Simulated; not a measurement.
# Bands by layer and vacuum level of bilayer T-VSe2, part 3 of 4

How far below the vacuum do the levels of bilayer T-VSe2 lie, and where along the normal do they sit? The plain 1×1 cell leaves out the charge-density wave that the real sheet forms.

DFT, PBEsol, plane-wave PAW, default files, scalar-relativistic (the session's first sound run).

So far, work function, upper face (eV): step 3 (relaxation) 5.06.

## 4. Bands by layer (continued)

The intensity has structure finer than the step of the table below, so its rows give means over 0.5 eV, whole bins alone (the curve runs from -16.6 to 1.38 eV). Peaks (eV: height): Se K-beta valence -2.83: 100.0; Se K-beta valence, E along x -2.83: 94.7; Se K-beta valence, E along y -2.83: 94.7; Se K-beta valence, E along z -2.92: 110; Se L3-N1 -12.82: 99.8.

Shapes are the site's partial DOS without matrix elements, which overweights lines from ligand s bands. The intensity by emission energy less the core level's binding energy, zero at the Fermi level; means over each step; values in % of the unpolarised maximum:

| emission energy less the core level's binding energy (eV) | Se K-beta valence | Se K-beta valence, E along x | Se K-beta valence, E along y | Se K-beta valence, E along z | Se L3-N1 | V L-alpha |
| --- | --- | --- | --- | --- | --- | --- |
| -16.0 | 1.96 | 1.94 | 1.94 | 2.01 | 4.86 | 0.114 |
| -15.5 | 2.27 | 2.24 | 2.24 | 2.31 | 7.65 | 0.141 |
| -15.0 | 2.68 | 2.66 | 2.66 | 2.72 | 13.6 | 0.201 |
| -14.5 | 3.23 | 3.21 | 3.21 | 3.25 | 24.5 | 0.372 |
| -14.0 | 3.85 | 3.84 | 3.84 | 3.86 | 41.4 | 0.857 |
| -13.5 | 4.42 | 4.41 | 4.41 | 4.45 | 66.9 | 2.73 |
| -13.0 | 4.75 | 4.71 | 4.71 | 4.84 | 93.8 | 8.40 |
| -12.5 | 4.78 | 4.70 | 4.70 | 4.94 | 85.8 | 9.90 |
| -12.0 | 4.68 | 4.59 | 4.59 | 4.85 | 44.1 | 2.03 |
| -11.5 | 4.73 | 4.66 | 4.66 | 4.86 | 19.6 | 0.529 |
| -11.0 | 5.01 | 4.96 | 4.96 | 5.12 | 10.5 | 0.341 |
| -10.5 | 5.54 | 5.50 | 5.50 | 5.61 | 6.50 | 0.293 |
| -10.0 | 6.31 | 6.29 | 6.29 | 6.36 | 4.45 | 0.290 |
| -9.5 | 7.38 | 7.37 | 7.37 | 7.39 | 3.26 | 0.309 |
| -9.0 | 8.84 | 8.86 | 8.86 | 8.80 | 2.52 | 0.349 |
| -8.5 | 10.9 | 10.9 | 10.9 | 10.7 | 2.03 | 0.411 |
| -8.0 | 13.8 | 13.9 | 13.9 | 13.5 | 1.70 | 0.506 |
| -7.5 | 18.1 | 18.4 | 18.4 | 17.6 | 1.50 | 0.662 |
| -7.0 | 24.7 | 25.2 | 25.2 | 23.7 | 1.42 | 0.965 |
| -6.5 | 34.7 | 35.5 | 35.5 | 33.0 | 1.54 | 2.10 |
| -6.0 | 48.2 | 49.4 | 49.4 | 45.7 | 2.00 | 8.16 |
| -5.5 | 62.8 | 64.5 | 64.5 | 59.6 | 2.69 | 16.5 |
| -5.0 | 75.1 | 76.6 | 76.6 | 72.0 | 3.43 | 20.8 |
| -4.5 | 83.6 | 83.8 | 83.8 | 83.2 | 4.03 | 25.1 |
| -4.0 | 89.9 | 87.6 | 87.6 | 94.6 | 3.87 | 29.0 |
| -3.5 | 95.8 | 91.3 | 91.3 | 105 | 3.66 | 47.0 |
| -3.0 | 99.5 | 94.3 | 94.3 | 110 | 3.81 | 80.1 |
| -2.5 | 97.7 | 92.6 | 92.6 | 108 | 3.76 | 92.2 |
| -2.0 | 89.5 | 84.5 | 84.5 | 99.3 | 3.25 | 54.6 |
| -1.5 | 76.5 | 72.1 | 72.1 | 85.1 | 2.47 | 40.8 |
| -1.0 | 61.3 | 57.7 | 57.7 | 68.3 | 1.74 | 43.9 |
| -0.5 | 46.7 | 43.8 | 43.8 | 52.3 | 1.34 | 70.0 |
| 0.0 | 34.3 | 32.0 | 32.0 | 38.4 | 0.971 | 48.9 |
| 0.5 | 24.8 | 23.1 | 23.1 | 27.7 | 0.624 | 7.65 |
| 1.0 | 18.2 | 17.0 | 17.0 | 20.3 | 0.446 | 2.55 |

The spectra weight each projected shell by its atomic cross section (Dirac–Hartree–Slater) and angular factor, for unpolarised light with the analyser at 90° from the beam. Broadening, on top of any smearing of the DOS itself: a Gaussian of 0.15 eV and a Lorentzian of 0.2 eV plus 0 times the binding energy (full widths), Fermi edge at 300 K. Each atom is damped by exp[−depth/(λ cos θ)], θ = 0° from the normal, λ from the universal curve. Curves are cut 10 eV under the photon energy, above any shell that the free atom's threshold puts out of reach, or at the lower edge of the window: 11.2 eV at 21.2 eV, 16.6 eV at 60 eV, 16.6 eV at 1486.7 eV, 16.6 eV at 2150 eV and 16.6 eV at 9251.7 eV. A star in tables and legends marks shells that hold the states left over by the projection (1.1 % of the filled ones), a stand-in for orbitals that the files don't project on. Dipole terms alone, which is rough above 3 keV; no background, satellites or final-state effects.

Share of each shell in the spectrum's area (%), by photon energy:

| shell | 21.2 eV | 60 eV | 1486.7 eV | 2150 eV | 9251.7 eV |
| --- | --- | --- | --- | --- | --- |
| Se 4s | 0.0 | 7.7 | 39.4 | 44.6 | 70.6 |
| Se 4p | 77.1 | 5.9 | 54.9 | 51.8 | 27.7 |
| V 4s | 0.1 | 0.5 | 1.2 | 1.3 | 1.5 |
| V 3d | 22.8 | 85.9 | 4.3 | 2.3 | 0.2 |

Cross sections used, in Mb an electron:

| shell | 21.2 eV | 60 eV | 1486.7 eV | 2150 eV | 9251.7 eV |
| --- | --- | --- | --- | --- | --- |
| Se 4s | - | 0.091 | 0.0011 | 5.4e-4 | 2.4e-5 |
| Se 4p | 2.0 | 0.044 | 6.9e-4 | 2.9e-4 | 4.9e-6 |
| V 4s | 0.075 | 0.045 | 2.5e-4 | 1.2e-4 | 3.8e-6 |
| V 3d | 2.0 | 1.3 | 1.4e-4 | 3.3e-5 | 6.8e-8 |

Regions along c: top from 14.2 to 20.5 Å, middle from 10.0 to 14.2 Å.

States with weight above 0.08 nearest the zero at K of the zone, within the window kept, -6.1 to 2.4 eV (levels that the program groups as degenerate share a row):

| E (eV) | weight, total | weight, top | weight, middle | spin |
| --- | --- | --- | --- | --- |
| 0.38 | 1.00 | 0.46 | 0.07 | up |
| 0.38 | 1.00 | 0.47 | 0.07 | up |
| 0.44 | 2.00 | 0.90 | 0.20 | up |
| 0.75 | 2.00 | 0.90 | 0.20 | up |
| 0.96 | 2.00 | 0.90 | 0.21 | down |
| 0.96 | 1.00 | 0.46 | 0.07 | down |
| 0.97 | 1.00 | 0.46 | 0.07 | down |
| 1.26 | 2.00 | 0.91 | 0.17 | down |
| 2.09 | 2.00 | 0.87 | 0.27 | up |
| 2.36 | 2.00 | 0.87 | 0.25 | down |

States with weight above 0.08 nearest the zero at Γ of the zone, within the window kept, -6.1 to 2.4 eV (levels that the program groups as degenerate share a row):

| E (eV) | weight, total | weight, top | weight, middle | spin |
| --- | --- | --- | --- | --- |
| -0.43 | 2.00 | 0.92 | 0.16 | up |
| -0.42 | 2.00 | 0.92 | 0.15 | up |
| -0.25 | 1.00 | 0.42 | 0.15 | up |
| 0.14 | 2.00 | 0.92 | 0.17 | down |
| 0.15 | 2.00 | 0.92 | 0.15 | down |
| 0.27 | 1.00 | 0.42 | 0.16 | down |
| 0.55 | 2.00 | 0.52 | 0.96 | down |
| 0.56 | 1.00 | 0.28 | 0.43 | up |
| 0.59 | 2.00 | 0.51 | 0.97 | up |
| 0.78 | 2.00 | 0.57 | 0.86 | down |

The largest force component on a free atom is 0.100 eV/Å. The relaxation held a dispersion term that this run leaves out, so the two needn't agree; the term doesn't enter the levels. The work function differs by 0.06 eV from that of the relaxation's coarser mesh, a measure of the mesh error. At the Fermi level the DOS is 3.22 states/eV a cell, and on the broadened curves V 3d holds 76 % of the total there.

## 5. Core holes

System of this step: VSe2. The cell holds 24 atoms: 16 Se and 8 V. Cell: a = 6.710 Å, b = 6.710 Å, c = 24.201 Å, α = 90.0°, β = 90.0°, γ = 120.0°. It derives from VSe2. How the cell was made: sheets cut from a layered crystal; 2 sheets. Regions: L1, 4 atoms (4 Se); L2, 4 atoms (4 V); L3, 4 atoms (4 Se); rest, 12 atoms (8 Se and 4 V). Vacuum lies along c.

Core levels are what XPS measures. Each chosen atom gets a core hole in a self-consistent pass of its own, in a cell repeated 2×2×1 to part the hole from its images.

Contents of input.yaml:

```yaml
crystal:
  lattice:
    - [6.7100000004, 0.0, 0.0]
    - [-3.3550000002, 5.8110304597, 0.0]
    - [0.0, 0.0, 24.201]
  atoms:
    - { symbol: Se, position: [0.1666666667, 0.3333333333, 0.6805014019] }
    - { symbol: Se, position: [0.1666666667, 0.8333333333, 0.6805014019] }
    - { symbol: Se, position: [0.6666666667, 0.3333333333, 0.6805014019] }
    - { symbol: Se, position: [0.6666666667, 0.8333333333, 0.6805014019] }
    - { symbol: V, position: [0.0, 0.0, 0.6166225965], spin: 2.0 }
    - { symbol: V, position: [0.0, 0.5, 0.6166225965], spin: 2.0 }
    - { symbol: V, position: [0.5, 0.0, 0.6166225965], spin: 2.0 }
    - { symbol: V, position: [0.5, 0.5, 0.6166225965], spin: 2.0 }
    - { symbol: Se, position: [0.3333333333, 0.1666666667, 0.5536621722] }
    - { symbol: Se, position: [0.3333333333, 0.6666666667, 0.5536621722] }
    - { symbol: Se, position: [0.8333333333, 0.1666666667, 0.5536621722] }
    - { symbol: Se, position: [0.8333333333, 0.6666666667, 0.5536621722] }
    - { symbol: Se, position: [0.1666666667, 0.3333333333, 0.4463378278] }
    - { symbol: Se, position: [0.1666666667, 0.8333333333, 0.4463378278] }
    - { symbol: Se, position: [0.6666666667, 0.3333333333, 0.4463378278] }
    - { symbol: Se, position: [0.6666666667, 0.8333333333, 0.4463378278] }
    - { symbol: V, position: [0.0, 0.0, 0.3833774035], spin: 2.0 }
    - { symbol: V, position: [0.0, 0.5, 0.3833774035], spin: 2.0 }
    - { symbol: V, position: [0.5, 0.0, 0.3833774035], spin: 2.0 }
    - { symbol: V, position: [0.5, 0.5, 0.3833774035], spin: 2.0 }
    - { symbol: Se, position: [0.3333333333, 0.1666666667, 0.3194985981] }
    - { symbol: Se, position: [0.3333333333, 0.6666666667, 0.3194985981] }
    - { symbol: Se, position: [0.8333333333, 0.1666666667, 0.3194985981] }
    - { symbol: Se, position: [0.8333333333, 0.6666666667, 0.3194985981] }
magnetization:
  spin_polarized: true
kpoints:
  mp_grid: { grid: [6, 6, 1] }
scf:
  occupations: { method: fermi_dirac, width: 0.02 }
  n_extra_bands: 8
hamiltonian:
  xc: pbesol
  pseudopotentials: { kind: paw }
output:
  forces: true
  write_potential: true
  volumetric_format: []
  core_levels: { shells: { Se: "3d", V: "2p" }, counted_from: fermi_level }
```

The run is started by

```bash
> dft run input.yaml --threads 4 --pin off --max-ram 14336MiB --backend cpu --events-out ev --progress --plain --runs-dir out
```

Numbers of over 12 decimals in the logs are rounded to 6 here.

The program printed:

```text
Warning: the band count 188 (scf.n_extra_bands) hosts the net moment |M| = 16.0000 μB (N_el = 360) but caps the reachable moment at 2·n_bands − N_el = 16.0000 μB, below the 226 bands that the automatic rule leaves for it — a moment growing past the seed, or the majority channel's smearing tail, pins there with fewer empty majority states than that count leaves; raise or omit scf.n_extra_bands unless the cap is intended
scf.n_extra_bands = 8 over 180 filled bands (N_el = 360.0): the run solves 188 bands
Engine: dft, aarch64-unknown-linux-gnu
Pseudopotentials: kind: paw
Pseudopotential: Se, paw, valence charge 16, recommended cutoff 420 eV (normal), Se.paw
Pseudopotential: V, paw, valence charge 13, recommended cutoff 420 eV (normal), V.paw
Functional definition: PBEsol
  exchange = pbesol_x
  correlation = pbesol_c
Crystal: 24 atoms, lattice volume = 943.646 Å³
Basis set: ecut = 420 eV, 18489 PW (Γ), exchange–correlation on 90×90×324 points (8 copies of the dense FFT grid, shifted against one another)
Bands: 188, of which v1, the nominal top of the filled ones, is band 180 counted from 1 (179 counted from 0)
Symmetry: 48 space group operations
Space group: P-3m1 (ITA 164), of the structure as read, at distance tolerance 9.8e-5 Å
Magnetic group: BNS 164.85 (UNI 1315), of the structure as read, at distance tolerance 9.8e-5 Å
k-points: 7 of 36
Non-local potential: Se, projectors of the file, l = 0: 2, l = 1: 2, l = 2: 3, l = 3: 1
Non-local potential: V, projectors of the file, l = 0: 3, l = 1: 2, l = 2: 3, l = 3: 1
PAW form: soft (Blöchl's): semilocal exchange-correlation on the pseudo side does not see the compensation charge
PAW frozen core: Se, regenerated for the run's functional, and the local potential with it (the file was generated under x = pbe(κ = 0.804, μ = 0.219515), c = pbe(β = 0.066725))
PAW frozen core: V, regenerated for the run's functional, and the local potential with it (the file was generated under x = pbe(κ = 0.804, μ = 0.219515), c = pbe(β = 0.066725))
PAW one-centre angular grid: Se, 590 points (default); XC on 64 Gauss nodes
PAW one-centre angular grid: V, 590 points (default); XC on 64 Gauss nodes
Initial density: superposition of atomic densities (neutral atoms: chi_scale 0, normalization atom)
Starting moments: Σ|m| = 16 μB on 8 of 24 sites
Initial wavefunctions: pseudopotential atomic-orbital guess
Functional: x = pbesol(κ = 0.804, μ = 0.123457), c = pbesol(β = 0.046)
SCF iter   1: F=—  HF=-109887.479819 eV  |F-HF|=—  |Δ(HF+E_count)|=         —  Δρ=3.01e-2 (↑3.01e-2 ↓2.55e-2)  dr2=1.23e1  dr2_m=5.65e0  M=7.939 μB ∫|m|=11.719 μB  β_m=0.30  ethr=3.10e-3  ⟨swp⟩=5.0  Hψ=9526  notcnv=0
[...]
Fermi energy:    2.914469 eV
--- Per-component energies (eV) ---
  E_band       = -10189.061111
  E_kinetic    = 4588.280208
  E_local      = -412303.947406  (includes V_loc(G=0)·N_el)
  E_nonlocal   = -9832.357004
  E_hartree    = 204172.912156
  E_xc         = -2693.194775
  E_vxc        = -2893.464310  (∫ρ·V_xc dr)
  E_paw        = -38576.364865  (= ΣΔE_a)
  E_vpaw       = 1906.614232  (= ΣTr[D̂ρ^β])
  E_aug_tail   = -0.006857  (compensation charges beyond the density's cutoff)
  E_ewald      = 144740.942723
  E_core_change = 17.332640  (= ΣΔE_core)
  E_smearing   = -0.013346  (= −TS)
  E_closure    = -0.000000  (closes the sum)
  Σ components = -109886.416526   (vs F -109886.416526, Δ=0.00e0)
--- Forces (eV/Å), atoms counted from 1 ---
  atom   1  Se    -0.00000000    -0.00000000     0.06857463
  atom   2  Se    -0.00000000    -0.00000000     0.06857463
  atom   3  Se    -0.00000000    -0.00000000     0.06857463
  atom   4  Se    -0.00000000    -0.00000000     0.06857463
  atom   5  V     -0.00000000    -0.00000000     0.04417393
  atom   6  V      0.00000000    -0.00000000     0.04417393
  atom   7  V      0.00000000    -0.00000000     0.04417393
  atom   8  V      0.00000000    -0.00000000     0.04417393
[...]
atom  21  Se    -0.00000000     0.00000000    -0.06857463
  atom  22  Se    -0.00000000     0.00000000    -0.06857463
  atom  23  Se     0.00000000     0.00000000    -0.06857463
  atom  24  Se     0.00000000     0.00000000    -0.06857463
  max |Σ_I F_I| component: 5.55e-17 eV/Å
--- Band table (eV; the first three rows and the last of 14) ---
  k-point 0 ↑: bands = [... 176 lower, 2.1508, 2.1508, 2.4819, 2.4819, 2.4927, 2.4927, 2.6639, 3.3673, ... 4 higher]
  k-point 1 ↑: bands = [... 176 lower, 2.2547, 2.3108, 2.4268, 2.4268, 2.5999, 2.6299, 2.6299, 2.9071, ... 4 higher]
  k-point 2 ↑: bands = [... 176 lower, 2.0774, 2.2928, 2.4788, 2.7010, 2.7811, 2.7811, 3.0167, 3.0167, ... 4 higher]
  k-point 6 ↓: bands = [... 176 lower, 3.1671, 3.1671, 3.1671, 3.2947, 3.2947, 3.2947, 3.8059, 3.8059, ... 4 higher]
--- Core levels from the Fermi level (as output.core_levels.counted_from types it; a hole's nearest image at 6.7 Å) ---
  atom         alike  shell      binding/eV   shift/eV difference/eV images/eV   SCF
  Se 0             8     3d          53.504     +0.000        53.504         –    17
  V 4              8     2p               –          –             –         –     –
  Se 8             8     3d          53.660     +0.156        53.660         –    16
  the dataset of Se with a 3d hole: scattering error 0.004 eV; free atom: scalar-relativistic, large and small components
  the two lines of Se's 3d: 3d3/2 +0.507 eV and 3d5/2 -0.338 eV off its levels, 2 : 3 in strength
  the dataset of V with a 2p hole: scattering error 0.001 eV; free atom: scalar-relativistic, large and small components
  the two lines of V's 2p: 2p1/2 +4.609 eV and 2p3/2 -2.305 eV off its levels, 1 : 2 in strength
Error: core levels: 1 of 3 not solved. The first is V 4 2p: beside the hole the other atoms' moments, 3.78 μ_B in the run without it, are gone or turned over by 2.23, a larger change than a hole causes, so the two cells are in unlike states. Fix: type the starting moments and occupations of the run's own state, unless the hole started from it, as in most collinear magnets
[key lines of the parts left out:]
SCF converged after 18 iterations
Magnetization: 4.5107 μB (182.2553 up, 177.7447 down)
Free energy (F): -109886.416526 eV
```

The job ended after 12 min (4 threads of Arm Neoverse V1, shared host; peak memory 4.9 GiB).

The run ended with an error after its SCF loop had closed; no result of it is taken.

The program's message: “Error: core levels: 1 of 3 not solved. The first is V 4 2p: beside the hole the other atoms' moments, 3.78 μ_B in the run without it, are gone or turned over by 2.23, a larger change than a hole cause …”

(Continued in part 4 of 4.)

[Logs are printed without paths, hosts, clocks, repeated set-up lines and the standing remarks that a program may print on its own settings, such as how far it seeks lower states.]

[Hosts, paths, dates, database ids (printed as entryN), source tags and the programs' standing remarks are cut or masked in the printed files.]

[Maps of the electrostatic potential energy from the program leave out the sawtooth potential of an applied field or a dipole correction, so their vacuum need not be flat; work functions include it.]
